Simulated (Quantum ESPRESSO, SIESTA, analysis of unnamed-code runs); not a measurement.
# K2S (Fm-3m):V_S, a ladder of methods on one cell (SIESTA)

Question: at which Fermi levels does V_S in K2S (Fm-3m) change its charge, and how much of the answer depends on the basis and the mesh? The model is a cell of 54 host atoms with 1 S taken out.

Main program and level: SIESTA 5.4.2; SIESTA numerical-orbital DFT, PBEsol, DZP basis, PseudoDojo 0.4.1 potentials converted to PSML; charged supercells in a uniform background, point-charge correction with alignment at far sites.

### Step 1. Starting point

The cell holds 53 atoms: 36 K and 17 S. Its edges and angles: a = 10.485 Å, b = 15.727 Å, c = 15.727 Å, α = 60.0°, β = 60.0°, γ = 60.0°. It derives from K2S (space group Fm-3m). Nearest the centre at fractional (0.500, 0.333, 0.667): K7 at 3.21 Å, K13 at 3.21 Å, K31 at 3.21 Å, K17 at 3.21 Å, K41 at 3.21 Å, K35 at 3.21 Å, K4 at 3.21 Å, K44 at 3.21 Å.

Structure file:

```xyz
53
Lattice="0.0000 7.4139 7.4139 11.1208 0.0000 11.1208 11.1208 11.1208 0.0000" Properties=species:S:1:pos:R:3 pbc="T T T"
K     5.5604    5.5604    5.5604
K     1.8535    1.8535    1.8535
S     0.0000    0.0000    0.0000
K     9.2673    9.2673    5.5604
K     5.5604    5.5604    1.8535
S     3.7069    3.7069    0.0000
K    12.9743   12.9743    5.5604
K     9.2673    9.2673    1.8535
S     7.4139    7.4139    0.0000
K     9.2673    5.5604    9.2673
K     5.5604    1.8535    5.5604
S     3.7069    0.0000    3.7069
K    12.9743    9.2673    9.2673
K     9.2673    5.5604    5.5604
S     7.4139    3.7069    3.7069
K    16.6812   12.9743    9.2673
K    12.9743    9.2673    5.5604
S    11.1208    7.4139    3.7069
K    12.9743    5.5604   12.9743
K     9.2673    1.8535    9.2673
S     7.4139    0.0000    7.4139
K    16.6812    9.2673   12.9743
K    12.9743    5.5604    9.2673
S    11.1208    3.7069    7.4139
K    20.3882   12.9743   12.9743
K    16.6812    9.2673    9.2673
S    14.8278    7.4139    7.4139
K     5.5604    9.2673    9.2673
K     1.8535    5.5604    5.5604
S     0.0000    3.7069    3.7069
K     9.2673   12.9743    9.2673
K     5.5604    9.2673    5.5604
S     3.7069    7.4139    3.7069
K    12.9743   16.6812    9.2673
K     9.2673   12.9743    5.5604
S     7.4139   11.1208    3.7069
K     9.2673    9.2673   12.9743
K     5.5604    5.5604    9.2673
S     3.7069    3.7069    7.4139
K    12.9743   12.9743   12.9743
K     9.2673    9.2673    9.2673
S     7.4139    7.4139    7.4139
K    16.6812   16.6812   12.9743
K    12.9743   12.9743    9.2673
K    12.9743    9.2673   16.6812
K     9.2673    5.5604   12.9743
S     7.4139    3.7069   11.1208
K    16.6812   12.9743   16.6812
K    12.9743    9.2673   12.9743
S    11.1208    7.4139   11.1208
K    20.3882   16.6812   16.6812
K    16.6812   12.9743   12.9743
S    14.8278   11.1208   11.1208
```

The host's dielectric constants go in as inputs: 3.17 for the electrons alone, 6.18 with the ions, from a response run on this crystal (DFPT, PBEsol, Quantum ESPRESSO) at that run's own cell.

The cell's shortest repeat is 10.5 Å.

The primitive cell was relaxed at this level beforehand, to 101.88 Å³.

The defect-free supercell was relaxed beforehand, from displaced atoms: they ended at most 0.02 Å from the sites they started about, so the symmetric structure holds.

### Step 2. Band edges

Levels are counted from the valence top, which comes from the unit cell, dense mesh; the energy of the host comes from the defect-free supercell at the defects' own k-points, so that the host's part of the sampling error cancels.

Contents of host.fdf:

```
SystemName                      K2S
SystemLabel                     host
NumberOfSpecies                 2
NumberOfAtoms                   3
%block ChemicalSpeciesLabel
  1   19 K
  2   16 S
%endblock ChemicalSpeciesLabel
LatticeConstant                 1.0 Ang
%block LatticeVectors
     0.000000000     3.706939000     3.706939000
     3.706939000     0.000000000     3.706939000
     3.706939000     3.706939000     0.000000000
%endblock LatticeVectors
AtomicCoordinatesFormat         Fractional
%block AtomicCoordinatesAndAtomicSpecies
     0.749999933     0.749999933     0.749999933  1
     0.250000067     0.250000067     0.250000067  1
     0.000000000     0.000000000     0.000000000  2
%endblock AtomicCoordinatesAndAtomicSpecies
%block kgrid.MonkhorstPack
    8   0   0  0.00
    0   8   0  0.00
    0   0   8  0.00
%endblock kgrid.MonkhorstPack
XC.Functional                   GGA
XC.Authors                      PBEsol
PAO.BasisSize                   DZP
PAO.EnergyShift                 0.005 Ry
Mesh.Cutoff                     300 Ry
OccupationFunction              FD
ElectronicTemperature           0.01 eV
MaxSCFIterations                150
SCF.MustConverge                true
SCF.Mixer.Method                Pulay
SCF.Mixer.Weight                0.2
SCF.Mixer.History               10
SCF.DM.Tolerance                1.0e-4
SCF.H.Tolerance                 1.0e-3 eV
WriteForces                     true
Charge.Mulliken                 end
```

On the command line:

```console
$ OMP_NUM_THREADS=1 siesta host.fdf > host.out
```

Output:

```text
Version         : 5.4.2

                           ***********************
                           *  WELCOME TO SIESTA  *
                           ***********************

[...]
reinit: Reading from file host.fdf

reinit: -----------------------------------------------------------------------
reinit: System Name: K2S
reinit: -----------------------------------------------------------------------
reinit: System Label: host
reinit: -----------------------------------------------------------------------

initatom: Reading input for the pseudopotentials and atomic orbitals ----------
Species number:   1 Atomic number:   19 Label: K
Species number:   2 Atomic number:   16 Label: S

[... pseudopotential checks and orbital generation ...]

prinput: Basis input

PAO.BasisType split

%block ChemicalSpeciesLabel
    1   19 K                       # Species index, atomic number, species label
    2   16 S                       # Species index, atomic number, species label
%endblock ChemicalSpeciesLabel

%block PAO.Basis                 # Define Basis set
# WARNING: This information might be incomplete!
[...]
(Free)E + p*V (eV/cell)    -1934.2102
Target enthalpy (eV/cell)    -1934.2239
[...]
siesta: Final energy (eV):
siesta:  Band Struct. =    -446.611419
siesta:       Kinetic =     662.476285
siesta:       Hartree =     457.548717
siesta:         Exch. =    -396.090113
siesta:         Corr. =     -34.897556
siesta:   Exch.-corr. =    -430.987669
siesta:  Ion-electron =   -1620.774697
siesta:       Ion-ion =   -1002.486574
siesta:         Total =   -1934.223940
siesta:         Fermi =      -5.505054
[...]
siesta: Stress tensor (static) (eV/Ang**3):
siesta:    -0.000135   -0.000005   -0.000005
siesta:    -0.000005   -0.000135   -0.000005
siesta:    -0.000005   -0.000005   -0.000135
[...]
siesta: Cell volume =        101.877039 Ang**3
[...]
siesta: Pressure (static):
siesta:                Solid            Molecule  Units
siesta:           0.00000147          0.00000147  Ry/Bohr**3
siesta:           0.00013512          0.00013512  eV/Ang**3
siesta:           0.21649242          0.21648000  kBar
[...]
mulliken: Qtot =       24.000

Mulliken Atomic Populations:
Atom #   charge [q] valence [e]  Species
     1     0.439944    8.560056  K
     2     0.439944    8.560056  K
     3    -0.879889    6.879889  S
 Total     0.000000

Job completed
```

The job ended after 12 s (1 MPI rank of Intel Xeon 6975P-C (Granite Rapids), shared host; peak memory 0.24 GiB).

The gap at this level is 2.10 eV.

Test of the sampling: at one point at (¼, ¼, ¼) the host's energy lies under 1 meV an atom above its value on the primitive cell's dense mesh, close enough for the relaxations.

[end of part 1 of 5]

[Logs are printed without paths, hosts, clocks, repeated set-up lines and the standing remarks that a program may print on its own settings, such as how far it seeks lower states.]

[Hosts, paths, dates, database ids (printed as entryN), source tags and the programs' standing remarks are cut or masked in the printed files.]

[For some hosts the program warned that the k-mesh of the response run may be too coarse for force constants and the static dielectric constant; such warnings are not shown here.]

[Charge tables in the logs are Mulliken or Hirshfeld populations, whose sizes and signs can differ; where basis functions stand at a vacancy, SIESTA counts their charge against the missing atom's valence.]

[In relaxation paths of CP2K, step 0 can be the structure after the first move, since the trajectory file begins there, and the last row can be the final structure solved once more.]

[This study's Quantum ESPRESSO runs used version 7.5.]
